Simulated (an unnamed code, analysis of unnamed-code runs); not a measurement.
**Charge state +1 of V_O (F centre) in MgO (Fm-3m)**

Wanted: the geometry of V_O (F centre) at charge +1 in MgO (Fm-3m), and the states that it brings. We take a cell of 64 host atoms with 1 O taken out.

Program: the unnamed code. Level of theory: plane-wave PAW DFT, PBEsol; relaxation and single points of a defect supercell at fixed charge in a uniform background. Results are calculated unless marked as measured.

## (1) Set-up

The cell holds 63 atoms: 32 Mg and 31 O. Cell: a = 8.429 Å, b = 8.429 Å, c = 8.429 Å, α = 90.0°, β = 90.0°, γ = 90.0°. It derives from MgO (space group Fm-3m). Nearest the centre at fractional (0.250, 0.500, 0.500): Mg12 at 2.11 Å, Mg19 at 2.11 Å, Mg25 at 2.11 Å, Mg56 at 2.11 Å, Mg28 at 2.11 Å, Mg27 at 2.11 Å, O14 at 2.98 Å, O8 at 2.98 Å. The cell carries charge +1.

Structure file:

```xyz
63
Lattice="8.4288 0.0000 0.0000 0.0000 8.4288 0.0000 0.0000 0.0000 8.4288" Properties=species:S:1:pos:R:3 pbc="T T T"
Mg    0.0000    0.0000    0.0000
Mg    0.0000    2.1072    2.1072
Mg    2.1072    0.0000    2.1072
Mg    2.1072    2.1072    0.0000
O     0.0000    0.0000    2.1072
O     0.0000    2.1072    0.0000
O     2.1072    0.0000    0.0000
O     2.1072    2.1072    2.1072
Mg    0.0000    0.0000    4.2144
Mg    0.0000    2.1072    6.3216
Mg    2.1072    0.0000    6.3216
Mg    2.1072    2.1072    4.2144
O     0.0000    0.0000    6.3216
O     0.0000    2.1072    4.2144
O     2.1072    0.0000    4.2144
O     2.1072    2.1072    6.3216
Mg    0.0000    4.2144    0.0000
Mg    0.0000    6.3216    2.1072
Mg    2.1072    4.2144    2.1072
Mg    2.1072    6.3216    0.0000
O     0.0000    4.2144    2.1072
O     0.0000    6.3216    0.0000
O     2.1072    4.2144    0.0000
O     2.1072    6.3216    2.1072
Mg    0.0000    4.2144    4.2144
Mg    0.0000    6.3216    6.3216
Mg    2.1072    4.2144    6.3216
Mg    2.1072    6.3216    4.2144
O     0.0000    4.2144    6.3216
O     0.0000    6.3216    4.2144
O     2.1072    6.3216    6.3216
Mg    4.2144    0.0000    0.0000
Mg    4.2144    2.1072    2.1072
Mg    6.3216    0.0000    2.1072
Mg    6.3216    2.1072    0.0000
O     4.2144    0.0000    2.1072
O     4.2144    2.1072    0.0000
O     6.3216    0.0000    0.0000
O     6.3216    2.1072    2.1072
Mg    4.2144    0.0000    4.2144
Mg    4.2144    2.1072    6.3216
Mg    6.3216    0.0000    6.3216
Mg    6.3216    2.1072    4.2144
O     4.2144    0.0000    6.3216
O     4.2144    2.1072    4.2144
O     6.3216    0.0000    4.2144
O     6.3216    2.1072    6.3216
Mg    4.2144    4.2144    0.0000
Mg    4.2144    6.3216    2.1072
Mg    6.3216    4.2144    2.1072
Mg    6.3216    6.3216    0.0000
O     4.2144    4.2144    2.1072
O     4.2144    6.3216    0.0000
O     6.3216    4.2144    0.0000
O     6.3216    6.3216    2.1072
Mg    4.2144    4.2144    4.2144
Mg    4.2144    6.3216    6.3216
Mg    6.3216    4.2144    6.3216
Mg    6.3216    6.3216    4.2144
O     4.2144    4.2144    6.3216
O     4.2144    6.3216    4.2144
O     6.3216    4.2144    4.2144
O     6.3216    6.3216    6.3216
```

Screening for the image-charge correction: ε∞ = 3.25, ε0 = 10.37, from a response run on this crystal (DFPT, PBEsol) at that run's own cell.

The cell's shortest repeat is 8.4 Å.

Spin is on, and the cell's moment is fixed at 1 μB.

## (2) Geometry, PBEsol

Random displacements of about 0.05 Å break the site symmetry at the start, so that the relaxation can reach a distorted minimum if there is one. Forces are taken at the zone centre alone. The cell holds 1 electron fewer than the neutral one, with a uniform background that keeps it neutral on the whole. The electron count is odd, so at least one spin is unpaired; this run locks the moment at 1 μB.

Input file qp1_M1.relax_smeared/input.yaml:

```yaml
crystal:
  lattice:
    - [4.2144038, 0.0, 0.0]
    - [0.0, 4.2144038, 0.0]
    - [0.0, 0.0, 4.2144038]
  atoms:
    - { symbol: Mg, position: [0.0, 0.0, 0.0] }
    - { symbol: Mg, position: [0.0, 0.5, 0.5] }
    - { symbol: Mg, position: [0.5, 0.0, 0.5] }
    - { symbol: Mg, position: [0.5, 0.5, 0.0] }
    - { symbol: O, position: [0.0, 0.0, 0.5] }
    - { symbol: O, position: [0.0, 0.5, 0.0] }
    - { symbol: O, position: [0.5, 0.0, 0.0] }
    - { symbol: O, position: [0.5, 0.5, 0.5] }
  supercell: [2, 2, 2]
  defects: [{ vacancy: 30 }]
total_charge: 1
basis:
  ecutwfc: 420
  xc_grid: 2
hamiltonian:
  xc: pbesol
kpoints:
  mp_grid: { grid: [1, 1, 1] }
magnetization:
  spin_polarized: true
  initial_magnetization: 1
  spin_locking: { lock_magnetization: hard }
scf:
  occupations: { method: fermi_dirac, width: 0.01 }
  max_iter: 100
output:
  forces: true
  charged_corrections: { epsilon: 3.25, static_epsilon: 10.37 }
relax:
  f_tol: 0.01
  max_steps: 80
  random_displacement: { amplitude: 0.05, seed: 7 }
checkpoint:
  write: "../qp1_M1.relax_smeared.run"
  compress: false
  write_wavefunctions: true
  write_every: 100000
```

Started as:

```console
$ dft run input.yaml --threads 4 --pin off --max-ram 7536MiB --backend cpu --events-out ev --progress --plain --runs-dir out
```

Numbers of over 12 decimals in the logs are rounded to 6 here.

What it wrote:

```text
[... repeated set-up lines and file paths are left out, and long positions are rounded to six places ...]
Engine: dft, x86_64-unknown-linux-gnu
Pseudopotentials: kind: paw
Pseudopotential: Mg, paw, valence charge 10, recommended cutoff 420 eV (normal), Mg.paw
Pseudopotential: O, paw, valence charge 6, recommended cutoff 420 eV (normal), O.paw
Functional definition: PBEsol
  exchange = pbesol_x
  correlation = pbesol_c
Crystal: 63 atoms, lattice volume = 598.823 Å³
Basis set: ecut = 420 eV, 11753 PW (Γ), exchange–correlation on 120×120×120 points (8 copies of the dense FFT grid, shifted against one another)
Bands: 316, of which v1, the nominal top of the filled ones, is band 253 counted from 1 (252 counted from 0)
Symmetry: 1 space group operations
k-points: 1
Non-local potential: Mg, projectors of the file, l = 0: 3, l = 1: 2, l = 2: 1
Non-local potential: O, projectors of the file, l = 0: 2, l = 1: 2, l = 2: 1
PAW form: soft (Blöchl's): semilocal exchange-correlation on the pseudo side does not see the compensation charge
PAW frozen core: Mg, regenerated for the run's functional, and the local potential with it (the file was generated under x = pbe(κ = 0.804, μ = 0.219515), c = pbe(β = 0.066725))
PAW frozen core: O, regenerated for the run's functional, and the local potential with it (the file was generated under x = pbe(κ = 0.804, μ = 0.219515), c = pbe(β = 0.066725))
PAW one-centre angular grid: Mg, 110 points (default); XC on 64 Gauss nodes
PAW one-centre angular grid: O, 110 points (default); XC on 64 Gauss nodes
Initial density: superposition of atomic densities (chi_scale 0.1, normalization cell, long waves kept (reshape's long-wave potential 0.36 eV rms))
Starting moments: Σ|m| = 1 μB on 63 of 63 sites
Initial wavefunctions: pseudopotential atomic-orbital guess
Functional: x = pbesol(κ = 0.804, μ = 0.123457), c = pbesol(β = 0.046)
SCF iter   1: F=—  HF=-78674.350435 eV  |F-HF|=—  |Δ(HF+E_count)|=         —  Δρ=3.95e-2 (↑3.64e-2 ↓3.95e-2)  dr2=1.78e1  dr2_m=7.49e-2  M=1.000 μB ∫|m|=1.026 μB  β_m=0.30  ethr=3.10e-3  ⟨swp⟩=6.0  Hψ=2374  notcnv=0  defer=14
preconditioner: auto → Resta (q_TF=auto, 2.652 Å⁻¹)  ε∞=3.5  [insulator: Δε(μ)=0.928 eV  Ē_g=15.223 eV  σ=0.010 eV  W_gap=1.00  n_scr=178 (ndim 8)  ℏωp=23.9 eV  f_vac=0.000  D(μ)=0.00/eV (n_scr^D=0)  ε∞_Penn≈3.5]
spin=Collinear: Resta preconditioning applied to the charge; magnetization (m = ρ↑ − ρ↓) channel mixes plain (no charge-response kernel on spin).
SCF iter   2: F=—  HF=-78672.109458 eV  |F-HF|=—  |Δ(HF+E_count)|=    2.24e0  Δρ=2.73e-2 (↑2.51e-2 ↓2.73e-2)  dr2=9.10e0  dr2_m=4.16e-2  M=1.000 μB ∫|m|=1.032 μB  β_m=0.62  ethr=3.10e-3  ⟨swp⟩=2.0  Hψ=737  notcnv=0  defer=116
SCF iter   3: F=—  HF=-78671.508441 eV  |F-HF|=—  |Δ(HF+E_count)|=   6.01e-1  Δρ=4.70e-3 (↑4.70e-3 ↓4.70e-3)  dr2=3.16e-1  dr2_m=8.84e-4  M=1.000 μB ∫|m|=1.048 μB  β_m=0.69  ethr=1.80e-3  ⟨swp⟩=2.0  Hψ=964  notcnv=0  defer=118
SCF iter   4: F=—  HF=-78671.567484 eV  |F-HF|=—  |Δ(HF+E_count)|=   5.90e-2  Δρ=1.61e-3 (↑1.50e-3 ↓1.61e-3)  dr2=5.16e-2  dr2_m=7.72e-5  M=1.000 μB ∫|m|=1.050 μB  β_m=0.68  ethr=6.27e-5  ⟨swp⟩=2.0  Hψ=888  notcnv=0  defer=118
SCF iter   5: F=—  HF=-78671.567060 eV  |F-HF|=—  |Δ(HF+E_count)|=   4.25e-4  Δρ=4.24e-4 (↑4.16e-4 ↓4.24e-4)  dr2=2.46e-3  dr2_m=1.38e-5  M=1.000 μB ∫|m|=1.050 μB  β_m=0.80  ethr=1.02e-5  ⟨swp⟩=2.5  Hψ=766  notcnv=0  defer=118
SCF iter   6: F=—  HF=-78671.568765 eV  |F-HF|=—  |Δ(HF+E_count)|=   1.71e-3  Δρ=2.54e-4 (↑2.49e-4 ↓2.54e-4)  dr2=1.05e-3  dr2_m=7.17e-7  M=1.000 μB ∫|m|=1.049 μB  β_m=0.69  ethr=4.87e-7  ⟨swp⟩=2.0  Hψ=772  notcnv=0  defer=118
SCF iter   7: F=—  HF=-78671.568617 eV  |F-HF|=—  |Δ(HF+E_count)|=   1.49e-4  Δρ=3.17e-5 (↑3.17e-5 ↓3.17e-5)  dr2=1.42e-5  dr2_m=4.19e-8  M=1.000 μB ∫|m|=1.049 μB  β_m=0.81  ethr=2.07e-7  ⟨swp⟩=2.0  Hψ=764  notcnv=0  defer=118
SCF iter   8: F=-78671.568628 eV  HF=-78671.568629 eV  |F-HF|=3.13e-7  |Δ(HF+E_count)|=   1.18e-5  Δρ=1.18e-5 (↑1.17e-5 ↓1.18e-5)  dr2=2.25e-6  dr2_m=5.42e-9  M=1.000 μB ∫|m|=1.049 μB  ethr=4.95e-10  ⟨swp⟩=4.0  Hψ=1716  notcnv=0
SCF 1 converged in 8 iterations: F = -78671.568628 eV  dr2 = 2.25e-6
  greatest PAW one-centre occupation: 1.000 electrons in one spin orbital (limit 2), on the Mg atom at site 32 (counted from 0), in its partial waves of l = 0
relax step   1: F+E_penalty+E_count = -78671.56862823 eV  Δ(F+E_penalty+E_count) = +0.000e0 eV  max|allowed force component| = 2.056e0 eV/Å  Δτ_max = 0.0000 Å  (8 SCF iters, dr2 threshold 2.50e-6 eV, accepted)
[... the SCF cycles and remarks between the steps are left out from here to the last step ...]
relax step   2: F+E_penalty+E_count = -78672.70137131 eV  Δ(F+E_penalty+E_count) = -1.133e0 eV  max|allowed force component| = 6.048e-1 eV/Å  Δτ_max = 0.1114 Å  (5 SCF iters, dr2 threshold 1.00e-4 eV, accepted)
relax step   3: F+E_penalty+E_count = -78673.04051016 eV  Δ(F+E_penalty+E_count) = -3.391e-1 eV  max|allowed force component| = 1.172e-2 eV/Å  Δτ_max = 0.0545 Å  (5 SCF iters, dr2 threshold 2.29e-5 eV, accepted)
relax step   4: F+E_penalty+E_count = -78673.04051768 eV  Δ(F+E_penalty+E_count) = -7.522e-6 eV  max|allowed force component| = 1.172e-2 eV/Å  Δτ_max = 0.0000 Å  (4 SCF iters, accepted)
SCF iter   1: F=—  HF=-78673.040833 eV  |F-HF|=—  |Δ(HF+E_count)|=         —  Δρ=8.02e-5 (↑7.33e-5 ↓8.02e-5)  dr2=1.12e-4  dr2_m=2.55e-7  M=1.000 μB ∫|m|=1.041 μB  β_m=0.30  ethr=2.08e-7  ⟨swp⟩=4.5  Hψ=1285  notcnv=0  defer=118
SCF iter   2: F=—  HF=-78673.040798 eV  |F-HF|=—  |Δ(HF+E_count)|=   3.53e-5  Δρ=5.71e-5 (↑5.24e-5 ↓5.71e-5)  dr2=5.67e-5  dr2_m=1.27e-7  M=1.000 μB ∫|m|=1.041 μB  β_m=0.65  ethr=2.22e-8  ⟨swp⟩=1.0  Hψ=728  notcnv=0  defer=118
SCF iter   3: F=—  HF=-78673.040684 eV  |F-HF|=—  |Δ(HF+E_count)|=   1.14e-4  Δρ=1.10e-5 (↑1.06e-5 ↓1.10e-5)  dr2=2.15e-6  dr2_m=1.09e-9  M=1.000 μB ∫|m|=1.041 μB  β_m=0.59  ethr=1.12e-8  ⟨swp⟩=2.0  Hψ=955  notcnv=0  defer=118
SCF iter   4: F=—  HF=-78673.040683 eV  |F-HF|=—  |Δ(HF+E_count)|=   3.89e-7  Δρ=3.16e-6 (↑3.13e-6 ↓3.16e-6)  dr2=1.55e-7  dr2_m=4.65e-10  M=1.000 μB ∫|m|=1.041 μB  β_m=0.79  ethr=4.25e-10  ⟨swp⟩=2.0  Hψ=763  notcnv=0  defer=118
SCF iter   5: F=-78673.040683 eV  HF=-78673.040683 eV  |F-HF|=1.01e-8  |Δ(HF+E_count)|=   3.57e-8  Δρ=1.01e-6 (↑9.28e-7 ↓1.01e-6)  dr2=1.62e-8  dr2_m=2.75e-11  M=1.000 μB ∫|m|=1.041 μB  ethr=1.98e-11  ⟨swp⟩=3.0  Hψ=1650  notcnv=0
SCF 5 converged in 5 iterations: F = -78673.040683 eV  dr2 = 1.62e-8
relax step   5: F+E_penalty+E_count = -78673.04068321 eV  Δ(F+E_penalty+E_count) = -1.655e-4 eV  max|allowed force component| = 7.635e-4 eV/Å  Δτ_max = 0.0015 Å  (5 SCF iters, accepted)
NSCF: frozen V_eff on 1 k-points
the band table was solved once a step of the walk had ended and its energy, with any forces and stress, was formed, with the checks that follow a solve (2397 applications of the Hamiltonian). They found nothing against the state; [...]
SCF converged after 5 iterations
Magnetization: 1.0000 μB (253.0000 up, 252.0000 down)
Absolute magnetization: 1.0408 μB (∫|ρ↑−ρ↓|, with the PAW one-centre terms)
Spin contamination: 0.0023 ħ² per cell (⟨S²⟩ above its minimum at these occupations)
Per-site moments (μB) at R_I (Å): [(0.000296861, 0.866919), (6.682786811679351e-5, 0.868985), (0.00119611, 0.863685), [... 60 left out ...]
Free energy (F): -78673.040683 eV
Harris-Foulkes:  -78673.040683 eV  (|F-HF|=1.01e-8)
Internal energy: -78673.040683 eV  (E = F + TS)
E sigma→0 (E₀):  -78673.040683 eV
Fermi energy:    10.265737 (↑ 11.300629, ↓ 9.376619) eV
--- Per-component energies (eV) ---
  E_band       = -9420.346588
  E_kinetic    = 7969.905015
  E_local      = -51792.250406  (includes V_loc(G=0)·N_el)
  E_nonlocal   = 4550.583250
  E_hartree    = 17977.036515
  E_xc         = -3241.362691
  E_vxc        = -4176.590467  (∫ρ·V_xc dr)
  E_paw        = -13706.593573  (= ΣΔE_a)
  E_vpaw       = -1926.153888  (= ΣTr[D̂ρ^β])
  E_aug_tail   = 0.077838  (compensation charges beyond the density's cutoff)
  E_ewald      = -40433.414149
  E_core_change = 2.977518  (= ΣΔE_core)
  E_smearing   = -0.000000  (= −TS)
  E_closure    = 0.000000  (closes the sum)
  E_deformation_potential = 18.156218  (in the stress; not in F)
  Σ components = -78673.040683   (vs F -78673.040683, Δ=0.00e0)
--- Forces (eV/Å), atoms counted from 1 ---
  atom   1  Mg    -0.00001078     0.00002426     0.00002363
  atom   2  Mg    -0.00007326     0.00001236    -0.00010400
  [... 5 atoms left out ...]
  atom   8  O      0.00009727     0.00030979     0.00035217
  [... 3 atoms left out ...]
  atom  12  Mg    -0.00012493     0.00076482     0.00011833
  [... 1 atom left out ...]
  atom  14  O      0.00022997     0.00019738    -0.00004737
  [... 4 atoms left out ...]
  atom  19  Mg    -0.00010198     0.00003390     0.00067220
  [... 4 atoms left out ...]
  atom  24  O     -0.00004415    -0.00040985     0.00034292
  atom  25  Mg     0.00071620     0.00009453    -0.00000460
  [... 1 atom left out ...]
  atom  27  Mg    -0.00013769    -0.00000486    -0.00075210
  atom  28  Mg    -0.00006276    -0.00061781     0.00005877
  [... 2 atoms left out ...]
  atom  31  O      0.00007832    -0.00040953    -0.00044732
  [... 24 atoms left out ...]
  atom  56  Mg    -0.00070180    -0.00004014     0.00012514
  [... 7 atoms left out ...]
  max |Σ_I F_I| component: 8.35e-5 eV/Å
--- Charged-cell corrections in eV (Makov–Payne, q = +1.000 e, ε = 10.370) ---
  F (periodic)     = -78673.040683  (uncorrected; the corrections below are reported, never added to it)
  E_corr1          = +0.233712  (monopole, q²α_M/2εL)
  F Makov-Payne    = -78672.806971  (F + E_corr1; no measured alignment; for a localised charge, not one spread in a band: unchecked)
  no potential alignment in this run, which stands beside a crystal: run the host's input off dft write-host-input, and read the two finished runs by dft place-levels (neither reads a slab, a wire or a sheet, whose cell leaves a vacuum)
--- Band table (eV) ---
  k-point 0 ↑: bands = ["-64.1431", "-64.1415", "-64.1415", "-64.1415", [... 308 left out ...] "19.9081", "19.9081", "19.9081", "20.0061"]
  k-point 0 ↓: bands = ["-64.1342", "-64.1326", "-64.1326", "-64.1326", [... 308 left out ...] "19.9196", "19.9196", "19.9196", "20.0845"]
--- Relaxed structure (5 steps of the walk, 5 accepted, 0 SCFs on fresh bases) ---
  F+E_penalty+E_count = -78673.04068321 eV   max|allowed force component| = 7.635e-4 eV/Å
  atoms:
    - { symbol: Mg, position: [-0.000158, -0.000731, -0.000147] }
    - { symbol: Mg, position: [0.000435, 0.249199, 0.249785] }
    [... 5 atoms left out ...]
    - { symbol: O, position: [0.250503, 0.251906, 0.252490] }
    [... 3 atoms left out ...]
    - { symbol: Mg, position: [0.250506, 0.237561, 0.499852] }
    [... 1 atom left out ...]
    - { symbol: O, position: [0.003143, 0.251908, 0.499854] }
    [... 4 atoms left out ...]
    - { symbol: Mg, position: [0.250505, 0.499268, 0.238146] }
    [... 4 atoms left out ...]
    - { symbol: O, position: [0.250505, 0.746632, 0.252491] }
    - { symbol: Mg, position: [-0.011202, 0.499267, 0.499853] }
    [... 1 atom left out ...]
    - { symbol: Mg, position: [0.250506, 0.499269, 0.761561] }
    - { symbol: Mg, position: [0.250504, 0.760975, 0.499853] }
    [... 2 atoms left out ...]
    - { symbol: O, position: [0.250503, 0.746632, 0.747217] }
    [... 24 atoms left out ...]
    - { symbol: Mg, position: [0.512212, 0.499269, 0.499852] }
    [... 7 atoms left out ...]
```

The job ended after 21 s (4 threads of Intel Xeon at 2.60GHz (Ice Lake), shared host; peak memory 1.4 GiB; 79 s of CPU time).

Step by step:

```csv
step,energy less that of the first step (eV),largest force component (eV/Å)
1,0.0000,2.0562
2,-1.1327,0.6048
3,-1.4719,0.0117
4,-1.4719,0.0117
5,-1.4721,0.0008
```

The atoms that moved most (Å, from the sites as typed, ahead of the random displacement, the mean shift of all atoms taken out):

```csv
atom,dx,dy,dz,length
Mg12,0.000,-0.099,0.000,0.099
Mg56,0.099,0.000,0.000,0.099
Mg27,0.000,0.000,0.099,0.099
Mg19,0.000,0.000,-0.099,0.099
Mg25,-0.099,0.000,0.000,0.099
Mg28,0.000,0.099,0.000,0.099
O14,0.022,0.022,0.000,0.031
O45,-0.022,0.022,0.000,0.031
```

The largest force component ends at 0.0008 eV/Å, within the tolerance of 0.01 eV/Å. The energy fell by 1.47 eV, counted from the randomly displaced start.

Neighbours of the ideal centre at the end:

```csv
atom,distance (Å)
Mg28,2.200
Mg25,2.202
Mg27,2.205
Mg19,2.207
Mg56,2.210
Mg12,2.212
O30,2.941
O31,2.943
O29,2.945
O24,2.945
O21,2.946
O61,2.947
O14,2.950
O60,2.951
O16,2.952
O52,2.952
```

(Continued in part 2 of 2.)

[Logs are printed without paths, hosts, clocks, repeated set-up lines and the standing remarks that a program may print on its own settings, such as how far it seeks lower states.]

[Hosts, paths, dates, database ids (printed as entryN), source tags and the programs' standing remarks are cut or masked in the printed files.]

[A defect's name tells the site on which it was built; relaxed atoms can leave that site.]

[For some hosts the program warned that the k-mesh of the response run may be too coarse for force constants and the static dielectric constant; such warnings are not shown here.]
